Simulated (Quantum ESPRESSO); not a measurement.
# CrI2 with and without spin polarisation, part 2 of 2

Aim: the moments that CrI2 holds when they start parallel.

Quantum ESPRESSO 7.5; LDA with U = 3.5 eV on Cr d (ortho-atomic projectors); plane waves with GBRV 1.5 LDA potentials, no spin-orbit coupling.

So far: The structure; Run 1, typed as ferro ++.

**3. Run 2, typed as no spin polarisation**

Contents of pw.in:

```
&CONTROL
  calculation = 'scf'
  prefix = 'pwscf'
  outdir = './tmp'
  pseudo_dir = './pseudo'
  disk_io = 'nowf'
/
&SYSTEM
  ibrav = 0
  celldm(1) = 8
  nat = 6
  ntyp = 2
  ecutwfc = 24
  ecutrho = 168
  nbnd = 38
  occupations = 'smearing'
  smearing = 'fd'
  degauss = 0.00734986
/
&ELECTRONS
  conv_thr = 1.2d-08
  electron_maxstep = 150
  mixing_beta = 0.3
/
ATOMIC_SPECIES
Cr     51.9961 cr_lda_v1.5.uspp.F.UPF
I     126.9045 i_lda_v1.uspp.F.UPF
CELL_PARAMETERS alat
   0.9687661612453    0.0000000000000    0.0000000000000
  -0.4843830806227    0.8389761059531    0.0000000000000
   0.0000000000000    0.0000000000000    3.3969005806818
ATOMIC_POSITIONS crystal
Cr      0.3333333300    0.6666666700    0.1205800000
Cr      0.6666666700    0.3333333300    0.6205800000
I       0.0000000000    0.0000000000    0.0069010000
I       0.0000000000    0.0000000000    0.5069010000
I       0.6666666700    0.3333333300    0.2335190000
I       0.3333333300    0.6666666700    0.7335190000
K_POINTS automatic
6 6 2 0 0 0
HUBBARD {ortho-atomic}
U Cr-3d 3.5000
```

On the command line:

```console
> OMP_NUM_THREADS=1 mpirun -n 2 pw.x -nk 2 -in pw.in > pw.out
```

The log of the run:

```text
[banner, memory and clock lines left out]
Program PWSCF v.7.5 starts

     Message from routine setup:
     using ibrav=0 with symmetry is DISCOURAGED, use correct ibrav instead

     bravais-lattice index     =            0
     lattice parameter (alat)  =       8.0000  a.u.
     unit-cell volume          =    1413.5831 (a.u.)^3
     number of atoms/cell      =            6
     number of atomic types    =            2
     number of electrons       =        56.00
     number of Kohn-Sham states=           38
     kinetic-energy cutoff     =      24.0000  Ry
     charge density cutoff     =     168.0000  Ry
     scf convergence threshold =      1.2E-08
     mixing beta               =       0.3000
     number of iterations used =            8  plain     mixing
     Exchange-correlation= SLA  PZ   NOGX NOGC
                           (   1   1   0   0   0   0   0)
     Hubbard projectors: ortho-atomic
     Hubbard parameters of DFT+U (Dudarev formulation) in eV:
     U(Cr-3d) =  3.5000

     Internal variables: lda_plus_u =T, lda_plus_u_kind = 0

     Internal variables: orbital_resolved =F, hub_pot_fix =F, apply_U = F

     celldm(1)=   8.000000  celldm(2)=   0.000000  celldm(3)=   0.000000
     celldm(4)=   0.000000  celldm(5)=   0.000000  celldm(6)=   0.000000

     crystal axes: (cart. coord. in units of alat)
               a(1) = (   0.968766   0.000000   0.000000 )
               a(2) = (  -0.484383   0.838976   0.000000 )
               a(3) = (   0.000000   0.000000   3.396901 )

     reciprocal axes: (cart. coord. in units 2 pi/alat)
               b(1) = (  1.032241  0.595965 -0.000000 )
               b(2) = (  0.000000  1.191929  0.000000 )
               b(3) = (  0.000000 -0.000000  0.294386 )

     PseudoPot. # 1 for Cr read from file:
     cr_lda_v1.5.uspp.F.UPF
     Pseudo is Ultrasoft + core correction, Zval = 14.0

     PseudoPot. # 2 for I  read from file:
     i_lda_v1.uspp.F.UPF
     Pseudo is Ultrasoft + core correction, Zval =  7.0

     atomic species   valence    mass     pseudopotential
     Cr               14.00    51.99610     Cr( 1.00)
     I                 7.00   126.90450     I ( 1.00)

     12 Sym. Ops. (no inversion) found ( 6 have fractional translation)

   Cartesian axes

     site n.     atom                  positions (alat units)
         1        Cr     tau(   1) = (  -0.0000000   0.5593174   0.4095983  )
         2        Cr     tau(   2) = (   0.4843831   0.2796587   2.1080486  )
         3        I      tau(   3) = (   0.0000000   0.0000000   0.0234420  )
         4        I      tau(   4) = (   0.0000000   0.0000000   1.7218923  )
         5        I      tau(   5) = (   0.4843831   0.2796587   0.7932408  )
         6        I      tau(   6) = (  -0.0000000   0.5593174   2.4916911  )

     number of k points=    14  Fermi-Dirac smearing, width (Ry)=  0.0073
                       cart. coord. in units 2pi/alat
        k(    1) = (   0.0000000   0.0000000   0.0000000), wk =   0.0277778
        k(    2) = (   0.0000000   0.0000000  -0.1471930), wk =   0.0277778
        k(    3) = (   0.0000000   0.1986548   0.0000000), wk =   0.1666667
        k(    4) = (   0.0000000   0.1986548  -0.1471930), wk =   0.1666667
        k(    5) = (   0.0000000   0.3973097   0.0000000), wk =   0.1666667
        [... 9 further k-points ...]

     Dense  grid:    51905 G-vectors     FFT dimensions: (  32,  32, 120)

     Smooth grid:    22405 G-vectors     FFT dimensions: (  25,  25,  90)

     Check: negative core charge=   -0.000006

     Initial potential from superposition of free atoms

     starting charge      53.9996, renormalised to      56.0000

     STARTING HUBBARD OCCUPATIONS:

     =================== HUBBARD OCCUPATIONS ===================
     ------------------------ ATOM    1 ------------------------
     Tr[ns(  1)] =   3.40000
     [... lines left out ...]
     ------------------------ ATOM    2 ------------------------
     Tr[ns(  2)] =   3.40000
     [... lines left out ...]
     Number of occupied Hubbard levels =    6.8000

     Atomic wfc used for Hubbard projectors are orthogonalized

     Starting wfcs are   36 randomized atomic wfcs +    2 random wfcs

     Self-consistent Calculation

     iteration #  1     ecut=    24.00 Ry     beta= 0.30
     Davidson diagonalization with overlap
     ethr =  1.00E-02,  avg # of iterations =  4.9

     =================== HUBBARD OCCUPATIONS ===================
     ------------------------ ATOM    1 ------------------------
     Tr[ns(  1)] =   4.58844
     [... lines left out ...]
     ------------------------ ATOM    2 ------------------------
     Tr[ns(  2)] =   4.58844
     [... lines left out ...]
     Number of occupied Hubbard levels =    9.1769

     total energy              =    -608.86322873 Ry
     estimated scf accuracy    <       0.63991536 Ry

     iteration #  2     ecut=    24.00 Ry     beta= 0.30
     Davidson diagonalization with overlap
     ethr =  1.14E-03,  avg # of iterations =  2.0

     total energy              =    -608.95322202 Ry
     estimated scf accuracy    <       0.19977629 Ry

     [... further iterations left out ...]

     iteration # 14     ecut=    24.00 Ry     beta= 0.30
     Davidson diagonalization with overlap
     ethr =  6.45E-10,  avg # of iterations =  1.4

     total energy              =    -609.08934930 Ry
     estimated scf accuracy    <       0.00000005 Ry

     iteration # 15     ecut=    24.00 Ry     beta= 0.30
     Davidson diagonalization with overlap
     ethr =  8.35E-11,  avg # of iterations =  2.3

     End of self-consistent calculation

     =================== HUBBARD OCCUPATIONS ===================
     ------------------------ ATOM    1 ------------------------
     Tr[ns(  1)] =   4.57271
     [... lines left out ...]
     ------------------------ ATOM    2 ------------------------
     Tr[ns(  2)] =   4.57271
     [... lines left out ...]
     Number of occupied Hubbard levels =    9.1454
     [... lines left out ...]
     the Fermi energy is     4.9551 ev

!    total energy              =    -609.08935565 Ry
     estimated scf accuracy    <          2.4E-09 Ry
     smearing contrib. (-TS)   =      -0.00002121 Ry
     internal energy E=F+TS    =    -609.08933443 Ry

     The total energy is F=E-TS. E is the sum of the following terms:
     one-electron contribution =    -358.01800917 Ry
     hartree contribution      =     193.98309891 Ry
     xc contribution           =    -233.78375611 Ry
     ewald contribution        =    -211.45514434 Ry
     Hubbard energy            =       0.18447627 Ry

     convergence has been achieved in  15 iterations
```

Wall time 19 s (2 MPI ranks of Intel Xeon Platinum 8488C (Sapphire Rapids), shared host); peak memory 0.27 GiB; 37 s of CPU time.

This step gave:

| Quantity | Value |
| --- | --- |
| smearing term TS | 2.89e-4 eV |
| final state | non-magnetic (no spin polarisation) |

**4. Ranking**

An order is kept where moments of 0.15 μB or more survive with the typed signs; meshes match where a doubled cell samples the same k points as the first cell.

Orders:

| start | final state | typed order kept | energy over the lowest (meV a seeded atom) | largest site moment (μB) | net moment (μB a cell of the first run) | mesh matched | CPU time (s) |
| --- | --- | --- | --- | --- | --- | --- | --- |
| ferro ++ | ferromagnetic | yes | 0 | 3.911 | 8 | yes | 54.25 |
| no spin polarisation | non-magnetic | - | 2656 | 0 | 0 | yes | 37.06 |

**5. The lowest state again, with its states saved**

pw.in, as its differences from that of step 3:

```diff
@@ -5,3 +5,3 @@
   pseudo_dir = './pseudo'
-  disk_io = 'nowf'
+  disk_io = 'low'
 /
@@ -14,3 +14,3 @@
   ecutrho = 168
-  nbnd = 38
+  nbnd = 45
   occupations = 'smearing'
@@ -18,2 +18,5 @@
   degauss = 0.00734986
+  nspin = 2
+  starting_magnetization(1) = 0.2143
+  starting_magnetization(2) = 0
 /
```

The log of the run:

```text
     [... lines left out ...]
Program PWSCF v.7.5 starts
     [... lines left out ...]
     number of atoms/cell      =            6
     [... lines left out ...]
     number of electrons       =        56.00
     number of Kohn-Sham states=           45
     kinetic-energy cutoff     =      24.0000  Ry
     charge density cutoff     =     168.0000  Ry
     scf convergence threshold =      1.2E-08
     [... lines left out ...]
     12 Sym. Ops. (no inversion) found ( 6 have fractional translation)
     [... lines left out ...]
     number of k points=    14  Fermi-Dirac smearing, width (Ry)=  0.0073
     [... lines left out ...]
     iteration # 10     ecut=    24.00 Ry     beta= 0.30
     [... lines left out ...]
     Magnetic moment per site  (integrated on atomic sphere of radius R)
     atom   1 (R=0.280)  charge= 12.6044  magn=  3.9113
     atom   2 (R=0.280)  charge= 12.6044  magn=  3.9113
     atom   3 (R=0.280)  charge=  4.5222  magn= -0.1081
     atom   4 (R=0.280)  charge=  4.5222  magn= -0.1081
     atom   5 (R=0.280)  charge=  4.5239  magn= -0.1071
     atom   6 (R=0.280)  charge=  4.5239  magn= -0.1071
     [... lines left out ...]
     Tr[ns(  1)] (up, down, total) =   4.38616  0.19016  4.57631
     [... lines left out ...]
     Tr[ns(  2)] (up, down, total) =   4.38616  0.19016  4.57631
     [... lines left out ...]
     the Fermi energy is     4.8273 ev
!    total energy              =    -609.47980054 Ry
     estimated scf accuracy    <          5.7E-09 Ry
     smearing contrib. (-TS)   =      -0.01217576 Ry
     [... lines left out ...]
     total magnetization       =     8.00 Bohr mag/cell
     absolute magnetization    =     9.09 Bohr mag/cell
     convergence has been achieved in  10 iterations
```

Run time: 29 s. Hardware: 2 MPI ranks; peak memory 0.39 GiB.

Read from the output:

* smearing term TS: 0.1657 eV
* magnetization: 8 μB
* absolute magnetization: 9.087 μB
* final state: ferromagnetic
* largest moment: 3.911 μB

**6. Another way to count moments**

projwfc.x projects the saved states on orthogonalised atomic orbitals of the pseudopotential files.

The log of the run:

```text
[banner, memory and clock lines left out]
Program PROJWFC v.7.5 starts

     [... lines left out ...]
     IMPORTANT: XC functional enforced from input :
     Exchange-correlation= PZ
                           (   1   1   0   0   0   0   0)
     Any further DFT definition will be discarded
     Please, verify this is what you really want

     G-vector sticks info

     Check: negative core charge=   -0.000006

     negative rho (up, down):  0.000E+00 9.117E-03

     Gaussian broadening (read from input): ngauss,degauss=   0    0.010000

     Calling projwave ....

  Problem Sizes
  natomwfc =           36
  nbnd     =           45
  nkstot   =           28
  npwx     =         2844
  nkb      =          108

     Atomic states used for projection
     (read from pseudopotential files):

     state #   1: atom   1 (Cr ), wfc  1 (l=0 m= 1)
     state #   2: atom   1 (Cr ), wfc  2 (l=1 m= 1)
     state #   3: atom   1 (Cr ), wfc  2 (l=1 m= 2)
     state #   4: atom   1 (Cr ), wfc  2 (l=1 m= 3)
     state #   5: atom   1 (Cr ), wfc  3 (l=0 m= 1)
     state #   6: atom   1 (Cr ), wfc  4 (l=2 m= 1)
     state #   7: atom   1 (Cr ), wfc  4 (l=2 m= 2)
     state #   8: atom   1 (Cr ), wfc  4 (l=2 m= 3)
     state #   9: atom   1 (Cr ), wfc  4 (l=2 m= 4)
     state #  10: atom   1 (Cr ), wfc  4 (l=2 m= 5)
     state #  11: atom   2 (Cr ), wfc  1 (l=0 m= 1)
     state #  12: atom   2 (Cr ), wfc  2 (l=1 m= 1)
     state #  13: atom   2 (Cr ), wfc  2 (l=1 m= 2)
     state #  14: atom   2 (Cr ), wfc  2 (l=1 m= 3)
     state #  15: atom   2 (Cr ), wfc  3 (l=0 m= 1)
     state #  16: atom   2 (Cr ), wfc  4 (l=2 m= 1)
     state #  17: atom   2 (Cr ), wfc  4 (l=2 m= 2)
     state #  18: atom   2 (Cr ), wfc  4 (l=2 m= 3)
     state #  19: atom   2 (Cr ), wfc  4 (l=2 m= 4)
     state #  20: atom   2 (Cr ), wfc  4 (l=2 m= 5)
     state #  21: atom   3 (I  ), wfc  1 (l=0 m= 1)
     state #  22: atom   3 (I  ), wfc  2 (l=1 m= 1)
     state #  23: atom   3 (I  ), wfc  2 (l=1 m= 2)
     state #  24: atom   3 (I  ), wfc  2 (l=1 m= 3)
     state #  25: atom   4 (I  ), wfc  1 (l=0 m= 1)
     state #  26: atom   4 (I  ), wfc  2 (l=1 m= 1)
     state #  27: atom   4 (I  ), wfc  2 (l=1 m= 2)
     state #  28: atom   4 (I  ), wfc  2 (l=1 m= 3)
     state #  29: atom   5 (I  ), wfc  1 (l=0 m= 1)
     state #  30: atom   5 (I  ), wfc  2 (l=1 m= 1)
     state #  31: atom   5 (I  ), wfc  2 (l=1 m= 2)
     state #  32: atom   5 (I  ), wfc  2 (l=1 m= 3)
     state #  33: atom   6 (I  ), wfc  1 (l=0 m= 1)
     state #  34: atom   6 (I  ), wfc  2 (l=1 m= 1)
     state #  35: atom   6 (I  ), wfc  2 (l=1 m= 2)
     state #  36: atom   6 (I  ), wfc  2 (l=1 m= 3)

 [... projections of the bands left out ...]

Lowdin Charges:

     Atom #   1: total charge =  13.1139, s =  2.5393, p =  5.9982, d =  4.5763,
                 spin up      =   8.6868, s =  1.3010,
                 spin up      =   8.6868, p =  2.9997, pz=  0.9999, px=  0.9999, py=  0.9999,
                 spin up      =   8.6868, d =  4.3862, dz2=  0.9772, dxz=  0.8100, dyz=  0.8100, dx2-y2=  0.8944, dxy=  0.8944,
                 spin down    =   4.4270, s =  1.2383,
                 spin down    =   4.4270, p =  2.9986, pz=  0.9995, px=  0.9995, py=  0.9995,
                 spin down    =   4.4270, d =  0.1902, dz2=  0.0135, dxz=  0.0535, dyz=  0.0535, dx2-y2=  0.0348, dxy=  0.0348,
                 polarization =   4.2598, s =  0.0627, p =  0.0011, d =  4.1960,
     Atom #   2: total charge =  13.1139, s =  2.5393, p =  5.9982, d =  4.5763,
                 spin up      =   8.6868, s =  1.3010,
                 spin up      =   8.6868, p =  2.9997, pz=  0.9999, px=  0.9999, py=  0.9999,
                 spin up      =   8.6868, d =  4.3862, dz2=  0.9772, dxz=  0.8100, dyz=  0.8100, dx2-y2=  0.8944, dxy=  0.8944,
                 spin down    =   4.4270, s =  1.2383,
                 spin down    =   4.4270, p =  2.9986, pz=  0.9995, px=  0.9995, py=  0.9995,
                 spin down    =   4.4270, d =  0.1902, dz2=  0.0135, dxz=  0.0535, dyz=  0.0535, dx2-y2=  0.0348, dxy=  0.0348,
                 polarization =   4.2598, s =  0.0627, p =  0.0011, d =  4.1960,
     Atom #   3: total charge =   7.3360, s =  1.9578, p =  5.3782, d =  0.0000,
                 spin up      =   3.5789, s =  0.9805,
                 spin up      =   3.5789, p =  2.5984, pz=  0.8802, px=  0.8591, py=  0.8591,
                 spin up      =   3.5789, d =  0.0000, dz2=  0.0000, dxz=  0.0000, dyz=  0.0000, dx2-y2=  0.0000, dxy=  0.0000,
                 spin down    =   3.7571, s =  0.9773,
                 spin down    =   3.7571, p =  2.7797, pz=  0.9353, px=  0.9222, py=  0.9222,
                 spin down    =   3.7571, d =  0.0000, dz2=  0.0000, dxz=  0.0000, dyz=  0.0000, dx2-y2=  0.0000, dxy=  0.0000,
                 polarization =  -0.1781, s =  0.0032, p = -0.1813, d =  0.0000,
     Atom #   4: total charge =   7.3360, s =  1.9578, p =  5.3782, d =  0.0000,
                 spin up      =   3.5789, s =  0.9805,
                 spin up      =   3.5789, p =  2.5984, pz=  0.8802, px=  0.8591, py=  0.8591,
                 spin up      =   3.5789, d =  0.0000, dz2=  0.0000, dxz=  0.0000, dyz=  0.0000, dx2-y2=  0.0000, dxy=  0.0000,
                 spin down    =   3.7571, s =  0.9773,
                 spin down    =   3.7571, p =  2.7797, pz=  0.9353, px=  0.9222, py=  0.9222,
                 spin down    =   3.7571, d =  0.0000, dz2=  0.0000, dxz=  0.0000, dyz=  0.0000, dx2-y2=  0.0000, dxy=  0.0000,
                 polarization =  -0.1781, s =  0.0032, p = -0.1813, d =  0.0000,
     Atom #   5: total charge =   7.3342, s =  1.9572, p =  5.3770, d =  0.0000,
                 spin up      =   3.5786, s =  0.9802,
                 spin up      =   3.5786, p =  2.5984, pz=  0.8824, px=  0.8580, py=  0.8580,
                 spin up      =   3.5786, d =  0.0000, dz2=  0.0000, dxz=  0.0000, dyz=  0.0000, dx2-y2=  0.0000, dxy=  0.0000,
                 spin down    =   3.7556, s =  0.9770,
                 spin down    =   3.7556, p =  2.7786, pz=  0.9353, px=  0.9216, py=  0.9216,
                 spin down    =   3.7556, d =  0.0000, dz2=  0.0000, dxz=  0.0000, dyz=  0.0000, dx2-y2=  0.0000, dxy=  0.0000,
                 polarization =  -0.1770, s =  0.0032, p = -0.1802, d =  0.0000,
     Atom #   6: total charge =   7.3342, s =  1.9572, p =  5.3770, d =  0.0000,
                 spin up      =   3.5786, s =  0.9802,
                 spin up      =   3.5786, p =  2.5984, pz=  0.8824, px=  0.8580, py=  0.8580,
                 spin up      =   3.5786, d =  0.0000, dz2=  0.0000, dxz=  0.0000, dyz=  0.0000, dx2-y2=  0.0000, dxy=  0.0000,
                 spin down    =   3.7556, s =  0.9770,
                 spin down    =   3.7556, p =  2.7786, pz=  0.9353, px=  0.9216, py=  0.9216,
                 spin down    =   3.7556, d =  0.0000, dz2=  0.0000, dxz=  0.0000, dyz=  0.0000, dx2-y2=  0.0000, dxy=  0.0000,
                 polarization =  -0.1770, s =  0.0032, p = -0.1802, d =  0.0000,
     Spilling Parameter:   0.0077
```

The job ended after 2.2 s (2 MPI ranks; peak memory 0.15 GiB; 4.1 s of CPU time).

| atom | moment in the sphere (μB) | Löwdin moment (μB) | Löwdin charge (e) |
| --- | --- | --- | --- |
| Cr1 | 3.911 | 4.260 | 13.114 |
| Cr2 | 3.911 | 4.260 | 13.114 |
| I3 | -0.108 | -0.178 | 7.336 |
| I4 | -0.108 | -0.178 | 7.336 |
| I5 | -0.107 | -0.177 | 7.334 |
| I6 | -0.107 | -0.177 | 7.334 |

**7. Occupations of the corrected shells in the lowest state**

Occupations of the Hubbard shells:

| block | type | shell | spin | electrons | occupation numbers |
| --- | --- | --- | --- | --- | --- |
| 1 | Cr | 3d | up | 4.386 | 0.728 0.728 0.976 0.976 0.977 |
| 1 | Cr | 3d | down | 0.1902 | 0.013 0.014 0.014 0.074 0.074 |
| 2 | Cr | 3d | up | 4.386 | 0.728 0.728 0.976 0.976 0.977 |
| 2 | Cr | 3d | down | 0.1902 | 0.013 0.014 0.014 0.074 0.074 |

**8. Results**

```yaml
state_found: ferromagnetic (from ferro ++)
largest_site_moment: 3.91 μB
state_without_moments_under_the_same_u: 2656 meV a seeded atom higher
```

**Reading.** Under a U the spinless run pays the Hubbard penalty of a partly filled shell, so its energy overstates what forming the moments gains. The largest moment reads 3.91 μB in the sphere and 4.26 μB by Löwdin projection; a site moment hangs on how space is shared out. No opposed start was run, so this says nothing of the order that the crystal takes. Energies are free energies at an electronic temperature of 1160 K, which lowers moments and differences where the moments are itinerant. The cutoff lies under the 40 Ry that these files are usually run at. The smearing term is large for its width, so states at the Fermi level are partly filled: at this level the cell is a metal or has a gap of a few widths at most. Degenerate orbitals of a corrected shell are partly filled. Whether a state of lower symmetry lies under this one was not tested; under a U it often does.

[Logs and program files are shortened in this print: banners, set-up blocks, solver, clock and traceback lines can be left out without a mark of their own.]

[Logs are printed without paths, hosts, clocks, repeated set-up lines and the standing remarks that a program may print on its own settings, such as how far it seeks lower states.]

[Hosts, paths, dates, database ids (printed as entryN), source tags and the programs' standing remarks are cut or masked in the printed files.]

[Where a cell is said to come from a database of computed structures, the database is the Materials Project.]
